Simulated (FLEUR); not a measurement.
Entries from a set of simulations; values are calculated unless marked as measured.

**GdPd3: which magnetic order is lowest**

It takes space group Pm-3m (No. 221, cubic). The conventional cell has a = 4.080 Å, b = 4.080 Å, c = 4.080 Å, α = 90.00°, β = 90.00°, γ = 90.00°. Nearest to Gd lie 12 Pd at 2.88 Å. Nearest to Pd lie 4 Gd at 2.88 Å and 8 Pd at 2.88 Å. Farther neighbours are not listed.

```
Gd Pd
1.0
     4.08000    0.00000    0.00000
     0.00000    4.08000    0.00000
     0.00000    0.00000    4.08000
Gd Pd
1 3
Direct
  0.00000 0.00000 0.00000
  0.00000 0.50000 0.50000
  0.50000 0.00000 0.50000
  0.50000 0.50000 0.00000
```

| Quantity | Value |
| --- | --- |
| method | PBE with U = 6 eV on Gd f; all-electron FLAPW, Dirac cores, scalar-relativistic bands (and 1 further level or step) |
| program | FLEUR MaX-R8.1 |
| settings of one run | kmax 3.6 1/bohr, gmax 10.8 1/bohr, muffin tin radii Gd: 2.66, Pd: 2.66 bohr, lmax Gd: [10, 8], Pd: [10, 8], hist occupations, smearing width 0.05 eV, mixer Anderson, mixing 0.05, max iterations 120, stop 0.0001 me/bohr³, collinear spin, 10×10×10 k-mesh, double counting FLL, mesh matched on, seeded occupations whole cubic f orbitals, Hund's first rule, starting moments 7 0 0 0 μB |
| cost | 5 runs, 37 min in all on 4 MPI ranks of Arm Neoverse V1, shared host (the runs of this entry) |
| notes | The database entry behind the starting cell differs from later determinations by our own check (about 0.3 % short). The run is spin-polarised, with a total moment of 7.11 μB a cell. Only 4 starts were tried; other patterns of signs, canted and longer-period orders were not. |
| lowest state found | ferromagnetic (initial ferro +) |
| largest site spin moment | 7.07 μB |
| next finished state | antiferromagnetic, 1.38 meV a seeded atom higher |
| orbital moment on the atom of largest spin, along its spin (spin–orbit run) | 2.9e-4 μB |
| spin plus orbital moment | Gd 7.06 μB |

The lowest state found is ferromagnetic, reached from the start ferro +, with moments up to 7.07 μB. The two lowest states lie so close that the mesh, the functional or spin–orbit coupling could swap them.

[Logs and program files are shortened in this print: banners, set-up blocks, solver, clock and traceback lines can be left out without a mark of their own.]

[Logs are printed without paths, hosts, clocks, repeated set-up lines and the standing remarks that a program may print on its own settings, such as how far it seeks lower states.]

[Hosts, paths, dates, database ids (printed as entryN), source tags and the programs' standing remarks are cut or masked in the printed files.]

[Where a cell is said to come from a database of computed structures, the database is the Materials Project.]
